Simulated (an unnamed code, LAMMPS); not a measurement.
# Elastic response of 47In2O3-53ZnO (mol %) with crystalline order left by the classical run (65 atoms)

Aim: relax 47In2O3-53ZnO (mol %) with crystalline order left by the classical run (65 atoms), then change its volume and shape to read moduli from the stress.

Method: Kohn-Sham DFT, PBE, PAW (set soft_1), plane waves, in the unnamed code.

## Step 1: The starting structure

The cell holds 65 atoms: 18 In, 10 Zn and 37 O. Cell: a = 9.453 Å, b = 9.453 Å, c = 9.453 Å, α = 90.0°, β = 90.0°, γ = 90.0°. 65 atoms (18 Sc, 10 Zn, 37 O) placed at random at 4.13 g/cm³, melted at 5000 K for 10 ps at fixed volume with the Morse and Coulomb pair potential with partial charges (Pedone, Malavasi, Menziani, Cormack and Segre, J. Phys. Chem. B 110, 11780 (2006)). Quenched from 5000 K to 300 K at 300 K/ps and fixed volume, held 10 ps at zero pressure, then minimised at fixed cell. Then Sc was replaced by In and the cell scaled by 1.027 (the potential has no terms for the new elements, so the cell is a start for a DFT relaxation).

Limits known from the start: The quench rate of 300 K/ps far exceeds what a furnace or splat quench reaches, so expect more defects and frozen-in strain than in a real sample. The starting topology of bonds comes from the classical model, and needn't be the one that DFT or experiment would give.

## Step 2: Single point at the start

The forces at the start show how far the geometry lies from a minimum of this functional.

The input, input.yaml:

```yaml
crystal:
  lattice:
    - [9.45289, 0.0, 0.0]
    - [0.0, 9.45289, 0.0]
    - [0.0, 0.0, 9.45289]
  atoms:
    - { symbol: In, position: [0.78391, 0.54614, 0.33175] }
    - { symbol: In, position: [0.05325, 0.08651, 0.19287] }
    - { symbol: In, position: [0.28387, 0.56856, 0.9506] }
    - { symbol: In, position: [0.26135, 0.91372, 0.47244] }
    - { symbol: In, position: [0.60196, 0.89424, 0.44711] }
    - { symbol: In, position: [0.9325, 0.55627, 0.96973] }
    - { symbol: In, position: [0.75466, 0.05746, 0.69236] }
    - { symbol: In, position: [0.93802, 0.87662, 0.45761] }
    - { symbol: In, position: [0.25728, 0.5636, 0.48452] }
    - { symbol: In, position: [0.421, 0.23994, 0.5809] }
    - { symbol: In, position: [0.96527, 0.24005, 0.49361] }
    - { symbol: In, position: [0.11399, 0.73321, 0.2018] }
    - { symbol: In, position: [0.09959, 0.39704, 0.73232] }
    - { symbol: In, position: [0.41676, 0.07036, 0.20642] }
    - { symbol: In, position: [0.10004, 0.89448, 0.82618] }
    - { symbol: In, position: [0.76495, 0.90691, 0.09076] }
    - { symbol: In, position: [0.61469, 0.56097, 0.9652] }
    - { symbol: In, position: [0.44489, 0.71284, 0.69562] }
    - { symbol: Zn, position: [0.12125, 0.3987, 0.19251] }
    - { symbol: Zn, position: [0.51784, 0.93096, 0.87232] }
    - { symbol: Zn, position: [0.25241, 0.2027, 0.94589] }
    - { symbol: Zn, position: [0.87786, 0.19553, 0.9409] }
    - { symbol: Zn, position: [0.44998, 0.41127, 0.22709] }
    - { symbol: Zn, position: [0.75426, 0.21792, 0.29565] }
    - { symbol: Zn, position: [0.73787, 0.39781, 0.68313] }
    - { symbol: Zn, position: [0.57612, 0.23685, 0.97951] }
    - { symbol: Zn, position: [0.44831, 0.722, 0.23257] }
    - { symbol: Zn, position: [0.79145, 0.70467, 0.69076] }
    - { symbol: O, position: [0.24248, 0.21578, 0.17855] }
    - { symbol: O, position: [0.83332, 0.11099, 0.13096] }
    - { symbol: O, position: [0.42162, 0.0773, 0.98097] }
    - { symbol: O, position: [0.08416, 0.04948, 0.44596] }
    - { symbol: O, position: [0.4502, 0.72447, 0.92867] }
    - { symbol: O, position: [0.58151, 0.89606, 0.22317] }
    - { symbol: O, position: [0.43241, 0.05613, 0.44677] }
    - { symbol: O, position: [0.44416, 0.41614, 0.98266] }
    - { symbol: O, position: [0.76847, 0.39051, 0.95923] }
    - { symbol: O, position: [0.77456, 0.3723, 0.46663] }
    - { symbol: O, position: [0.95989, 0.56751, 0.19411] }
    - { symbol: O, position: [0.9235, 0.88714, 0.68709] }
    - { symbol: O, position: [0.1121, 0.7213, 0.97083] }
    - { symbol: O, position: [0.91674, 0.22636, 0.71478] }
    - { symbol: O, position: [0.77724, 0.04581, 0.46577] }
    - { symbol: O, position: [0.42082, 0.73774, 0.46329] }
    - { symbol: O, position: [0.11341, 0.41479, 0.95954] }
    - { symbol: O, position: [0.92868, 0.54618, 0.74545] }
    - { symbol: O, position: [0.25775, 0.23882, 0.73066] }
    - { symbol: O, position: [0.71203, 0.02439, 0.90455] }
    - { symbol: O, position: [0.94902, 0.87791, 0.22782] }
    - { symbol: O, position: [0.61978, 0.57466, 0.7323] }
    - { symbol: O, position: [0.40724, 0.4083, 0.43997] }
    - { symbol: O, position: [0.97332, 0.27892, 0.27875] }
    - { symbol: O, position: [0.76819, 0.7301, 0.45863] }
    - { symbol: O, position: [0.59761, 0.88202, 0.6725] }
    - { symbol: O, position: [0.27735, 0.57481, 0.19566] }
    - { symbol: O, position: [0.60376, 0.57214, 0.20024] }
    - { symbol: O, position: [0.11812, 0.73687, 0.43696] }
    - { symbol: O, position: [0.10388, 0.41013, 0.51287] }
    - { symbol: O, position: [0.07436, 0.06593, 0.96327] }
    - { symbol: O, position: [0.60431, 0.22626, 0.70087] }
    - { symbol: O, position: [0.56589, 0.23591, 0.20469] }
    - { symbol: O, position: [0.26917, 0.89646, 0.23502] }
    - { symbol: O, position: [0.77749, 0.71716, 0.97412] }
    - { symbol: O, position: [0.27572, 0.87545, 0.69392] }
    - { symbol: O, position: [0.27498, 0.56322, 0.71787] }
kpoints:
  mp_grid: { grid: [2, 2, 2] }
hamiltonian:
  xc: pbe
  pseudopotentials: { kind: paw, paw: { folder: soft_1 } }
scf:
  occupations: { method: fermi_dirac, width: 0.025 }
output:
  forces: true
```

The run is started by

```sh
> dft run input.yaml --threads 16 --pin off --max-ram 31232MiB --backend cpu --events-out ev --progress --plain --runs-dir out
```

Numbers of over 12 decimals in the logs are rounded to 6 here.

Log:

```text
[...]
Pseudopotentials: kind: paw
Pseudopotential: In, paw, valence charge 13, recommended cutoff 420 eV (normal), soft_1/In.paw
Pseudopotential: Zn, paw, valence charge 12, recommended cutoff 420 eV (normal), soft_1/Zn.paw
Pseudopotential: O, paw, valence charge 6, recommended cutoff 420 eV (normal), soft_1/O.paw
[...]
Crystal: 65 atoms, lattice volume = 844.683 Å³
Basis set: ecut = 420 eV, 16519 PW (Γ), exchange–correlation on 128×128×128 points (8 copies of the dense FFT grid, shifted against one another)
Bands: 353, of which v1, the nominal top of the filled ones, is band 288 counted from 1 (287 counted from 0)
Symmetry: 1 space group operations
Space group: P1 (ITA 1), of the structure as read, at distance tolerance 9.5e-5 Å
k-points: 8
[...]
Initial density: superposition of atomic densities (chi_scale 0.1, normalization cell, long waves kept (reshape's long-wave potential 0.26 eV rms))
Initial wavefunctions: pseudopotential atomic-orbital guess
[...]
SCF iter   1: F=—  HF=-154953.071470 eV  |F-HF|=—  |Δ(HF+E_count)|=         —  Δρ=7.90e-2  dr2=3.32e1  ethr=3.10e-3  ⟨swp⟩=6.0  Hψ=10653  notcnv=0  defer=48
preconditioner: auto → Resta (q_TF=auto, 2.560 Å⁻¹)  ε∞=4.9  [insulator: Δε(μ)=0.679 eV  Ē_g=15.549 eV  σ=0.025 eV  W_gap=1.00  n_scr=250 (ndim 8)  ℏωp=30.7 eV  f_vac=0.017  D(μ)=0.00/eV (n_scr^D=0)  ε∞_Penn≈4.9]
SCF iter   2: F=—  HF=-154945.220032 eV  |F-HF|=—  |Δ(HF+E_count)|=    7.85e0  Δρ=3.02e-2  dr2=5.93e0  ethr=3.10e-3  ⟨swp⟩=2.0  Hψ=4586  notcnv=0  defer=470
SCF iter   3: F=—  HF=-154943.861959 eV  |F-HF|=—  |Δ(HF+E_count)|=    1.36e0  Δρ=1.58e-2  dr2=1.59e0  ethr=1.03e-3  ⟨swp⟩=2.0  Hψ=4400  notcnv=0  defer=320
automatic band count: iteration 3 solves 333 bands in place of 353: the levels show a gap, and the empty bands left out lie too high to hold charge; the band table lists the bands solved (type scf.n_extra_bands for more)
SCF iter   4: F=—  HF=-154943.548840 eV  |F-HF|=—  |Δ(HF+E_count)|=   3.13e-1  Δρ=5.32e-3  dr2=1.79e-1  ethr=2.76e-4  ⟨swp⟩=3.0  Hψ=3699  notcnv=0  defer=320
SCF iter   5: F=—  HF=-154943.630570 eV  |F-HF|=—  |Δ(HF+E_count)|=   8.17e-2  Δρ=2.88e-3  dr2=5.18e-2  ethr=3.11e-5  ⟨swp⟩=2.0  Hψ=5255  notcnv=0  defer=320
[...]
SCF iter  13: F=—  HF=-154943.636905 eV  |F-HF|=—  |Δ(HF+E_count)|=   5.87e-7  Δρ=4.49e-6  dr2=1.83e-7  ethr=2.62e-10  ⟨swp⟩=2.0  Hψ=3632  notcnv=0  defer=320
SCF iter  14: F=-154943.636906 eV  HF=-154943.636906 eV  |F-HF|=3.26e-9  |Δ(HF+E_count)|=   3.38e-7  Δρ=1.75e-6  dr2=2.79e-8  ethr=1.74e-11  ⟨swp⟩=4.0  Hψ=8578  notcnv=0
SCF 1 converged in 14 iterations: F = -154943.636906 eV  dr2 = 2.79e-8
[...]
SCF converged after 14 iterations
Free energy (F): -154943.636906 eV
Harris-Foulkes:  -154943.636906 eV  (|F-HF|=3.26e-9)
Internal energy: -154943.636828 eV  (E = F + TS)
E sigma→0 (E₀):  -154943.636867 eV
Entropy (-TS):   -0.000077 eV (-0.001 meV/atom)
Fermi energy:    8.482084 eV
--- Per-component energies (eV) ---
[...]
Σ components = -154943.636906   (vs F -154943.636906, Δ=0.00e0)
--- Forces (eV/Å), atoms counted from 1 ---
  atom   1  In     0.03427896     0.13782263    -0.03961612
  atom   2  In     0.48000379    -0.76693949     0.54696852
  atom   3  In     0.07667549     0.26559285    -0.27522129
  atom   4  In    -0.20631302     0.18542712     0.30829743
[...]
atom  65  O      0.03053163    -0.02257495    -0.12335304
  max |Σ_I F_I| component: 1.94e-5 eV/Å
```

Run time: 17 s. Hardware: 16 threads of Arm Neoverse V2, shared host; peak memory 9.6 GiB; 4.3 min of CPU time.

Reading the cycles: dr2 is the Hartree energy of the density residual (eV), the measure of convergence; HF is the Harris–Foulkes estimate of the energy, which meets the free energy F at convergence.

The r.m.s. force at the start is 0.34 eV/Å.

## Step 3: Cell and atoms relaxed

Cell and atoms are freed together, to release stress as well as forces.

The input, input.yaml:

```yaml
crystal:
  lattice:
    - [9.45289, 0.0, 0.0]
    - [0.0, 9.45289, 0.0]
    - [0.0, 0.0, 9.45289]
  atoms:
    [... the 65 atom lines of step 2 ...]
kpoints:
  mp_grid: { grid: [2, 2, 2] }
hamiltonian:
  xc: pbe
  pseudopotentials: { kind: paw, paw: { folder: soft_1 } }
scf:
  occupations: { method: fermi_dirac, width: 0.025 }
output:
  forces: true
relax:
  f_tol: 0.05
  max_steps: 150
  cell: {}
```

Log:

```text
[...]
Crystal: 65 atoms, lattice volume = 844.683 Å³
Basis set: ecut = 420 eV, 16519 PW (Γ), exchange–correlation on 128×128×128 points (8 copies of the dense FFT grid, shifted against one another)
Bands: 353, of which v1, the nominal top of the filled ones, is band 288 counted from 1 (287 counted from 0)
Symmetry: 1 space group operations
[...]
k-points: 8
[...]
SCF iter   1: F=—  HF=-154953.071470 eV  |F-HF|=—  |Δ(HF+E_count)|=         —  Δρ=7.90e-2  dr2=3.32e1  ethr=3.10e-3  ⟨swp⟩=6.0  Hψ=10653  notcnv=0  defer=48
[...]
SCF iter  14: F=-154943.636906 eV  HF=-154943.636906 eV  |F-HF|=4.02e-9  |Δ(HF+E_count)|=   3.37e-7  Δρ=1.72e-6  dr2=2.70e-8  ethr=1.74e-11  ⟨swp⟩=4.0  Hψ=8717  notcnv=0
SCF 1 converged in 14 iterations: F = -154943.636906 eV  dr2 = 2.70e-8
[...]
relax step   1: F+E_penalty+E_count = -154943.63690566 eV  Δ(F+E_penalty+E_count) = +0.000e0 eV  max|allowed force component| = 1.166e0 eV/Å  Δτ_max = 0.0000 Å  P = +3.249 GPa  Ω = 844.683 Å³  (14 SCF iters, dr2 threshold 1.00e-7 eV, accepted)
[... from here on, the SCF cycles and remarks between the steps are left out ...]
relax step   2: F+E_penalty+E_count = -154944.69145028 eV  Δ(F+E_penalty+E_count) = -1.055e0 eV  max|allowed force component| = 5.094e-1 eV/Å  Δτ_max = 0.0920 Å  P = -0.637 GPa  Ω = 863.900 Å³  energy of the carried Pulay correction = -4.309e-2 eV  (8 SCF iters, dr2 threshold 6.50e-6 eV, accepted)
relax step   3: F+E_penalty+E_count = -154944.91537519 eV  Δ(F+E_penalty+E_count) = -2.239e-1 eV  max|allowed force component| = 2.311e-1 eV/Å  Δτ_max = 0.0505 Å  P = -0.448 GPa  Ω = 861.971 Å³  energy of the carried Pulay correction = -3.881e-2 eV  (7 SCF iters, dr2 threshold 6.50e-6 eV, accepted)
relax step   4: F+E_penalty+E_count = -154945.21260352 eV  Δ(F+E_penalty+E_count) = -2.972e-1 eV  max|allowed force component| = 2.044e-1 eV/Å  Δτ_max = 0.2000 Å  P = +0.145 GPa  Ω = 861.755 Å³  energy of the carried Pulay correction = -3.833e-2 eV  (9 SCF iters, dr2 threshold 3.34e-6 eV, accepted)
relax step   5: F+E_penalty+E_count = -154945.39904380 eV  Δ(F+E_penalty+E_count) = -1.864e-1 eV  max|allowed force component| = 1.480e-1 eV/Å  Δτ_max = 0.2000 Å  P = -0.039 GPa  Ω = 865.211 Å³  energy of the carried Pulay correction = -4.599e-2 eV  (9 SCF iters, dr2 threshold 2.61e-6 eV, accepted)
relax step   6: F+E_penalty+E_count = -154945.44733819 eV  Δ(F+E_penalty+E_count) = -4.829e-2 eV  max|allowed force component| = 2.801e-1 eV/Å  Δτ_max = 0.1928 Å  P = +0.080 GPa  Ω = 866.891 Å³  energy of the carried Pulay correction = -4.971e-2 eV  (9 SCF iters, dr2 threshold 1.37e-6 eV, accepted)
relax step   7: F+E_penalty+E_count = -154945.54644145 eV  Δ(F+E_penalty+E_count) = -9.910e-2 eV  max|allowed force component| = 1.055e-1 eV/Å  Δτ_max = 0.2000 Å  P = +0.020 GPa  Ω = 868.165 Å³  energy of the carried Pulay correction = -5.252e-2 eV  (9 SCF iters, dr2 threshold 4.90e-6 eV, accepted)
relax step   8: F+E_penalty+E_count = -154945.58931153 eV  Δ(F+E_penalty+E_count) = -4.287e-2 eV  max|allowed force component| = 1.383e-1 eV/Å  Δτ_max = 0.2000 Å  P = +0.104 GPa  Ω = 871.645 Å³  energy of the carried Pulay correction = -6.018e-2 eV  (9 SCF iters, dr2 threshold 6.95e-7 eV, accepted)
relax step   9: F+E_penalty+E_count = -154945.58131548 eV  Δ(F+E_penalty+E_count) = +7.996e-3 eV  max|allowed force component| = 2.599e-1 eV/Å  Δτ_max = 0.1499 Å  P = +0.007 GPa  Ω = 874.956 Å³  energy of the carried Pulay correction = -6.744e-2 eV  (8 SCF iters, dr2 threshold 1.20e-6 eV, rejected (line search))
relax step  10: F+E_penalty+E_count = -154945.62666365 eV  Δ(F+E_penalty+E_count) = -3.735e-2 eV  max|allowed force component| = 1.409e-1 eV/Å  Δτ_max = 0.0749 Å  P = +0.037 GPa  Ω = 872.948 Å³  energy of the carried Pulay correction = -6.304e-2 eV  (13 SCF iters, accepted)
relax step  11: F+E_penalty+E_count = -154945.66815891 eV  Δ(F+E_penalty+E_count) = -4.150e-2 eV  max|allowed force component| = 2.025e-1 eV/Å  Δτ_max = 0.0975 Å  P = +0.054 GPa  Ω = 873.627 Å³  energy of the carried Pulay correction = -6.453e-2 eV  (8 SCF iters, dr2 threshold 1.24e-6 eV, accepted)
relax step  12: F+E_penalty+E_count = -154945.71231678 eV  Δ(F+E_penalty+E_count) = -4.416e-2 eV  max|allowed force component| = 2.140e-1 eV/Å  Δτ_max = 0.1465 Å  P = -0.109 GPa  Ω = 874.881 Å³  energy of the carried Pulay correction = -6.728e-2 eV  (8 SCF iters, dr2 threshold 2.56e-6 eV, accepted)
relax step  13: F+E_penalty+E_count = -154945.78332204 eV  Δ(F+E_penalty+E_count) = -7.101e-2 eV  max|allowed force component| = 1.968e-1 eV/Å  Δτ_max = 0.2000 Å  P = -0.103 GPa  Ω = 874.345 Å³  energy of the carried Pulay correction = -6.610e-2 eV  (9 SCF iters, dr2 threshold 2.86e-6 eV, accepted)
relax step  14: F+E_penalty+E_count = -154945.82328903 eV  Δ(F+E_penalty+E_count) = -3.997e-2 eV  max|allowed force component| = 3.423e-1 eV/Å  Δτ_max = 0.1946 Å  P = +0.008 GPa  Ω = 873.761 Å³  energy of the carried Pulay correction = -6.482e-2 eV  (9 SCF iters, dr2 threshold 2.42e-6 eV, accepted)
[...]
relax step  19: F+E_penalty+E_count = -154945.97764380 eV  Δ(F+E_penalty+E_count) = -5.584e-3 eV  max|allowed force component| = 6.718e-2 eV/Å  Δτ_max = 0.0405 Å  P = -0.012 GPa  Ω = 878.117 Å³  energy of the carried Pulay correction = -7.435e-2 eV  (13 SCF iters, accepted)
relax step  20: F+E_penalty+E_count = -154945.98655798 eV  Δ(F+E_penalty+E_count) = -8.914e-3 eV  max|allowed force component| = 5.773e-2 eV/Å  Δτ_max = 0.1000 Å  P = +0.012 GPa  Ω = 878.585 Å³  energy of the carried Pulay correction = -7.537e-2 eV  (8 SCF iters, dr2 threshold 2.82e-7 eV, accepted)
relax step  21: F+E_penalty+E_count = -154945.99147969 eV  Δ(F+E_penalty+E_count) = -4.922e-3 eV  max|allowed force component| = 7.732e-2 eV/Å  Δτ_max = 0.0728 Å  P = -0.001 GPa  Ω = 879.129 Å³  energy of the carried Pulay correction = -7.655e-2 eV  (8 SCF iters, dr2 threshold 2.08e-7 eV, accepted)
relax step  22: F+E_penalty+E_count = -154946.00786237 eV  Δ(F+E_penalty+E_count) = -1.638e-2 eV  max|allowed force component| = 1.118e-1 eV/Å  Δτ_max = 0.1995 Å  P = +0.011 GPa  Ω = 880.278 Å³  energy of the carried Pulay correction = -7.905e-2 eV  (9 SCF iters, dr2 threshold 3.74e-7 eV, accepted)
relax step  23: F+E_penalty+E_count = -154946.01927166 eV  Δ(F+E_penalty+E_count) = -1.141e-2 eV  max|allowed force component| = 9.904e-2 eV/Å  Δτ_max = 0.1909 Å  P = -0.011 GPa  Ω = 881.347 Å³  energy of the carried Pulay correction = -8.138e-2 eV  (9 SCF iters, dr2 threshold 7.81e-7 eV, accepted)
relax step  24: F+E_penalty+E_count = -154946.04004711 eV  Δ(F+E_penalty+E_count) = -2.078e-2 eV  max|allowed force component| = 5.430e-2 eV/Å  Δτ_max = 0.1382 Å  P = -0.034 GPa  Ω = 880.645 Å³  energy of the carried Pulay correction = -7.985e-2 eV  (9 SCF iters, dr2 threshold 6.13e-7 eV, accepted)
relax step  25: F+E_penalty+E_count = -154946.04445383 eV  Δ(F+E_penalty+E_count) = -4.407e-3 eV  max|allowed force component| = 2.915e-2 eV/Å  Δτ_max = 0.0280 Å  P = +0.010 GPa  Ω = 880.084 Å³  energy of the carried Pulay correction = -7.863e-2 eV  (8 SCF iters, dr2 threshold 1.84e-7 eV, accepted)
relax step  26: F+E_penalty+E_count = -154946.20481833 eV  Δ(F+E_penalty+E_count) = -1.604e-1 eV  max|allowed force component| = 2.869e-2 eV/Å  Δτ_max = 0.0000 Å  P = +0.283 GPa  Ω = 880.084 Å³  stress off target by 6.38e-1 GPa  SCF on the basis re-selected at this cell (its energy is not comparable with the rows above)  (9 SCF iters)
relax step  27: F+E_penalty+E_count = -154946.21003587 eV  Δ(F+E_penalty+E_count) = -5.218e-3 eV  max|allowed force component| = 3.194e-2 eV/Å  Δτ_max = 0.0383 Å  P = -0.006 GPa  Ω = 882.772 Å³  energy of the carried Pulay correction = -6.032e-3 eV  (8 SCF iters, dr2 threshold 1.02e-6 eV, accepted)
relax step  28: F+E_penalty+E_count = -154946.21214652 eV  Δ(F+E_penalty+E_count) = -2.111e-3 eV  max|allowed force component| = 1.067e-2 eV/Å  Δτ_max = 0.0195 Å  P = +0.003 GPa  Ω = 882.676 Å³  energy of the carried Pulay correction = -5.807e-3 eV  (9 SCF iters, dr2 threshold 1.17e-8 eV, accepted)
relax step  29: F+E_penalty+E_count = -154946.21888763 eV  Δ(F+E_penalty+E_count) = -6.741e-3 eV  max|allowed force component| = 1.086e-2 eV/Å  Δτ_max = 0.0000 Å  P = +0.005 GPa  Ω = 882.676 Å³  stress off target by 5.00e-2 GPa  SCF on the basis re-selected at this cell (its energy is not comparable with the rows above)  (6 SCF iters)
relax step  30: F+E_penalty+E_count = -154946.21935318 eV  Δ(F+E_penalty+E_count) = -4.656e-4 eV  max|allowed force component| = 4.934e-3 eV/Å  Δτ_max = 0.0228 Å  P = -0.000 GPa  Ω = 882.704 Å³  energy of the carried Pulay correction = -8.463e-5 eV  (9 SCF iters, dr2 threshold 6.26e-9 eV, accepted)
relax step  31: F+E_penalty+E_count = -154946.21956614 eV  Δ(F+E_penalty+E_count) = -2.130e-4 eV  max|allowed force component| = 4.942e-3 eV/Å  Δτ_max = 0.0000 Å  P = -0.000 GPa  Ω = 882.704 Å³  stress off target by 9.49e-3 GPa  SCF on the basis re-selected at this cell (its energy is not comparable with the rows above)  (5 SCF iters)
[...]
SCF converged after 5 iterations
Free energy (F): -154946.219566 eV
[...]
Internal energy: -154946.219298 eV  (E = F + TS)
E sigma→0 (E₀):  -154946.219432 eV
Entropy (-TS):   -0.000268 eV (-0.004 meV/atom)
Fermi energy:    7.902426 eV
[...]
--- Forces (eV/Å), atoms counted from 1 ---
  atom   1  In     0.00190664     0.00022751     0.00313396
  atom   2  In    -0.00494202    -0.00171397    -0.00062469
  atom   3  In     0.00146387    -0.00059528    -0.00095929
  atom   4  In    -0.00049086    -0.00231412    -0.00150648
  atom   5  In     0.00155559    -0.00256003    -0.00209769
  atom   6  In    -0.00190769     0.00123201    -0.00269785
  atom   7  In    -0.00114225     0.00033358    -0.00029353
  atom   8  In    -0.00137877    -0.00270004     0.00099832
  atom   9  In    -0.00173136     0.00022001    -0.00134718
  atom  10  In     0.00104338     0.00087105    -0.00121325
  atom  11  In    -0.00430030     0.00182275     0.00018177
  atom  12  In     0.00052188     0.00055015    -0.00131466
  atom  13  In    -0.00226817     0.00181231     0.00080135
  atom  14  In     0.00200751    -0.00274304    -0.00150309
[...]
atom  64  O     -0.00059367    -0.00095880    -0.00028905
  atom  65  O     -0.00400133    -0.00163971     0.00054643
  max |Σ_I F_I| component: 2.10e-5 eV/Å
--- Stress (GPa, compression-positive) ---
       -0.004028       0.006329      -0.003438
        0.006329       0.006506       0.001159
       -0.003438       0.001159      -0.002647
  P = ⅓ Tr σ = -0.0001 GPa (-0.001 kbar)
--- Relaxed structure (28 steps of the walk, 26 accepted, 3 SCFs on fresh bases) ---
  F+E_penalty+E_count = -154946.21956614 eV   max|allowed force component| = 4.942e-3 eV/Å   (the final SCF, on the basis selected at the relaxed cell)
  cell:  # Å, volume = 882.7045 Å³
    - [9.779508, 0.430578, 0.139590]
    - [0.430578, 9.546858, 0.017682]
    - [0.139590, 0.017682, 9.475303]
  atoms:
    - { symbol: In, position: [0.787297, 0.558708, 0.316354] }
    - { symbol: In, position: [0.049286, 0.078429, 0.184779] }
    - { symbol: In, position: [0.293369, 0.546855, 0.918565] }
    - { symbol: In, position: [0.264820, 0.913314, 0.478448] }
[...]
- { symbol: O, position: [0.307557, 0.544842, 0.694020] }
```

The job ended after 8.5 min (16 threads; peak memory 10 GiB).

The relaxation converged after 28 steps, with a largest force component of 0.0049 eV/Å.

(Continued in part 2 of 3.)

[Logs are printed without paths, hosts, clocks, repeated set-up lines and the standing remarks that a program may print on its own settings, such as how far it seeks lower states.]

[Hosts, paths, dates, database ids (printed as entryN), source tags and the programs' standing remarks are cut or masked in the printed files.]
